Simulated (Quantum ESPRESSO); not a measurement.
# MnPd: energy over the lowest against total spin moment, fitted and tested on a withheld row

System: MnPd, 1 Mn and 1 Pd in the cell, space group Pm-3m. Cell as run: a = 3.110, b = 3.110, c = 3.110 Å, angles 90.0, 90.0, 90.0°, 2 atoms. From the study “MnPd: energy against a fixed spin moment”.

Method: PBE; plane waves with GBRV 1.5 PBE potentials (Quantum ESPRESSO 7.5). Settings shared by all rows: cutoff 544.23 eV, 10×10×10 k-mesh, fermi-dirac occupations, smearing width 0.05 eV. The cell holds one seeded atom, so opposed orders, which may lie lower, cannot form in it.

Computed values, one withheld:

```
total spin moment (μB a cell)  energy over the lowest (meV a cell)
                            0                                 1692
                        0.601                                 1629
                        1.203                                 1475
                        1.804                                 1239
                        2.405                                  940
                        3.006                                  601
                        3.608                                  283
                        4.209                                   34
                        4.454                                    0
                         4.81                                    ?
                        5.412                                  524
                        6.013                                 1521
```

**Question.** Fit the rows given and predict the energy over the lowest at total spin moment = 4.81 μB a cell.

**Law.** Time reversal makes the energy at fixed moment even in the moment, so it is expanded as a Landau series in M². In symbols, E = c0 + c2 M² + c4 M⁴ + c6 M⁶, with energy over the lowest in meV a cell.

**Fit.** Least squares on 11 rows gives c0 = 1687.83, c2 = -144.79, c4 = 2.0977 and c6 = 0.049471.

```
total spin moment (μB a cell)  computed     fit  computed − fit
                            0      1692  1687.8             4.2
                        0.601      1629  1635.8            -6.8
                        1.203      1475  1482.8            -7.8
                        1.804      1239  1240.5            -1.5
                        2.405       940   930.1             9.9
                        3.006       601   587.3            13.7
                        3.608       283   267.6            15.4
                        4.209        34    56.2           -22.2
                        4.454         0    27.3           -27.3
                        5.412       524   489.6            34.4
                        6.013      1521  1533.3           -12.3
```

The fit has a minimum at M = 4.49 μB a cell. Its quadratic term is negative, which makes M = 0 a maximum of the fitted curve.

**Prediction.** At total spin moment = 4.81 μB a cell the law predicts 73.5 meV a cell. The computed value is 72 meV a cell, 1.5 below the prediction. The row lies between fitted rows, so this is an interpolation. The miss is smaller than the rms residual of the fit, 17.1.

Wall times in the study that this comes from, which may hold more runs than are used here (Quantum ESPRESSO's pw.x, SCF, PBE, spin-polarised, MnPd, 2 atoms, k-mesh 10×10×10, cutoff 544.2 eV): 12 runs, 15 to 23 s each, on 2 MPI ranks of Arm Neoverse V2, shared host.

[Logs and program files are shortened in this print: banners, set-up blocks, solver, clock and traceback lines can be left out without a mark of their own.]

[Logs are printed without paths, hosts, clocks, repeated set-up lines and the standing remarks that a program may print on its own settings, such as how far it seeks lower states.]

[Hosts, paths, dates, database ids (printed as entryN), source tags and the programs' standing remarks are cut or masked in the printed files.]

[Where a cell is said to come from a database of computed structures, the database is the Materials Project.]
